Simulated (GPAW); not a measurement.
Consider KClO3 (R3m).

```xyz
5
Lattice="2.9120 1.6812 3.0349 -2.9120 1.6812 3.0349 0.0000 -3.3625 3.0349" Properties=species:S:1:pos:R:3 pbc="T T T"
K     0.0000    0.0000    8.9359
Cl    0.0000    0.0000    4.4534
O     0.0000   -1.3992    5.0208
O    -1.2117    0.6996    5.0208
O     1.2117    0.6996    5.0208
```

Absorber: atom 3, with 1 Cl at 1.51 Å (terminal, site symmetry m). Method: GPAW, LDA, full core hole (charged cell), 20-atom cell with 7.4 Å between holes, 2×2×2 k points, dipole transitions, Gaussian full width 0.9 eV up to 4 eV, rising linearly to 3.5 eV at 25 eV.

Question: Predict the near-edge structure at the O K edge.

Main maxima up to 24 eV above the zero (height): 0.1 eV (5.60), 4.5 eV (0.65), 6.9 eV (1.19), 9.3 eV (1.14) and 19.8 eV (1.05). A K edge sees empty p states on the absorber. The total-energy difference plus the lowest empty eigenvalue puts the zero at 536.05 eV. One term is added: -8.83 eV, since the hole is spin-paired here and a spin-polarised one costs that much less in the free atom (computed apart). The photon energy is then 527.22 eV. The functional and the charged cell's background leave an error in such absolute values: in the free atom LDA prices this hole 4.1 eV below PBE (computed apart), and PBE is itself good to a few eV.

The O K spectrum (energy from the lowest empty level; intensity scaled to a mean of 1 over the first 20 eV; polarised curves are means over the symmetry-equivalent atoms):

| E (eV) | isotropic | ε ⊥ c | ε ∥ c |
| --- | --- | --- | --- |
| -2.0 | 0.00 | 0.00 | 0.00 |
| -1.4 | 0.00 | 0.01 | 0.00 |
| -0.8 | 0.50 | 0.61 | 0.28 |
| -0.2 | 4.56 | 5.55 | 2.58 |
| 0.4 | 4.14 | 5.18 | 2.06 |
| 1.0 | 2.44 | 3.18 | 0.96 |
| 1.6 | 2.08 | 2.06 | 2.13 |
| 2.2 | 0.42 | 0.37 | 0.51 |
| 2.8 | 0.28 | 0.27 | 0.30 |
| 3.4 | 0.61 | 0.62 | 0.58 |
| 4.0 | 0.61 | 0.59 | 0.67 |
| 4.6 | 0.64 | 0.53 | 0.87 |
| 5.2 | 0.53 | 0.51 | 0.57 |
| 5.8 | 0.79 | 0.94 | 0.48 |
| 6.4 | 1.11 | 1.34 | 0.66 |
| 7.0 | 1.18 | 1.37 | 0.79 |
| 7.6 | 0.95 | 1.04 | 0.76 |
| 8.2 | 0.79 | 0.80 | 0.78 |
| 8.8 | 1.02 | 0.96 | 1.13 |
| 9.4 | 1.14 | 1.05 | 1.32 |
| 10.0 | 1.05 | 0.98 | 1.19 |
| 10.6 | 1.04 | 0.98 | 1.17 |
| 11.2 | 1.03 | 0.92 | 1.24 |
| 11.8 | 0.91 | 0.75 | 1.21 |
| 12.4 | 0.80 | 0.63 | 1.14 |
| 13.0 | 0.74 | 0.59 | 1.04 |
| 13.6 | 0.65 | 0.57 | 0.81 |
| 14.2 | 0.57 | 0.57 | 0.56 |
| 14.8 | 0.54 | 0.60 | 0.42 |
| 15.4 | 0.58 | 0.68 | 0.40 |
| 16.0 | 0.64 | 0.75 | 0.42 |
| 16.6 | 0.70 | 0.81 | 0.48 |
| 17.2 | 0.76 | 0.85 | 0.58 |
| 17.8 | 0.84 | 0.89 | 0.73 |
| 18.4 | 0.92 | 0.93 | 0.91 |
| 19.0 | 1.01 | 0.98 | 1.06 |
| 19.6 | 1.05 | 1.02 | 1.11 |
| 20.2 | 1.04 | 1.03 | 1.08 |
| 20.8 | 1.00 | 1.00 | 1.00 |
| 21.4 | 0.94 | 0.95 | 0.93 |
| 22.0 | 0.91 | 0.91 | 0.89 |
| 22.6 | 0.88 | 0.88 | 0.88 |
| 23.2 | 0.86 | 0.85 | 0.86 |
| 23.8 | 0.81 | 0.81 | 0.82 |
| 24.4 | 0.76 | 0.75 | 0.76 |
| 25.0 | 0.69 | 0.70 | 0.69 |
| 25.6 | 0.64 | 0.65 | 0.62 |
| 26.2 | 0.61 | 0.63 | 0.57 |
| 26.8 | 0.60 | 0.63 | 0.54 |
| 27.4 | 0.61 | 0.64 | 0.54 |
| 28.0 | 0.62 | 0.66 | 0.55 |
| 28.6 | 0.64 | 0.67 | 0.57 |
| 29.2 | 0.66 | 0.69 | 0.60 |
| 29.8 | 0.67 | 0.69 | 0.64 |
| 30.4 | 0.68 | 0.69 | 0.67 |
| 31.0 | 0.68 | 0.67 | 0.69 |
| 31.6 | 0.67 | 0.65 | 0.69 |

The mesh is coarse (0.46 Å⁻¹ between points), so small maxima may be mesh ripples. The structure is a computed Materials Project entry and may be a hypothetical form.

Wall times in the study that this comes from, which may hold more runs than are used here (GPAW, KClO3, cutoff 500 eV), all on 4 MPI ranks of Arm Neoverse V2, shared host:

| run | level | atoms | k-mesh | spectrum's k-mesh | empty bands | core hole | wall time |
| --- | --- | --- | --- | --- | --- | --- | --- |
| SCF | LDA | 5 | 6×6×6 | – | – | – | 13 s |
| core-level spectrum | LDA | 5 | 6×6×6 | 4×4×4 | 56 | – | 25 s |
| SCF | LDA | 20 | 2×2×2 | – | – | – | 30 s |
| core-level spectrum | LDA | 20 | 2×2×2 | 2×2×2 | 214 | FCH | 3.2 min |
| SCF | LDA, spin-polarised | 20 | 2×2×2 | – | – | XCH | 68 s |
| core-level spectrum (altered settings) | LDA | 20 | 2×2×2 | 2×2×2 | 214 | FCH | 3.2 min |

[Banner, clock and machine lines of the logs are left out without a mark of their own.]

[Logs are printed without paths, hosts, clocks, repeated set-up lines and the standing remarks that a program may print on its own settings, such as how far it seeks lower states.]

[Hosts, paths, dates, database ids (printed as entryN), source tags and the programs' standing remarks are cut or masked in the printed files.]

[Lists of maxima count a maximum above −3 eV only where it reaches 4 % of the highest in the window and stands out from its surroundings by 2 % of it (1.5 % where it reaches 55 %); shoulders and weaker maxima are passed over, and of the rest the first, up to two pre-edge ones and the few strongest are named.]
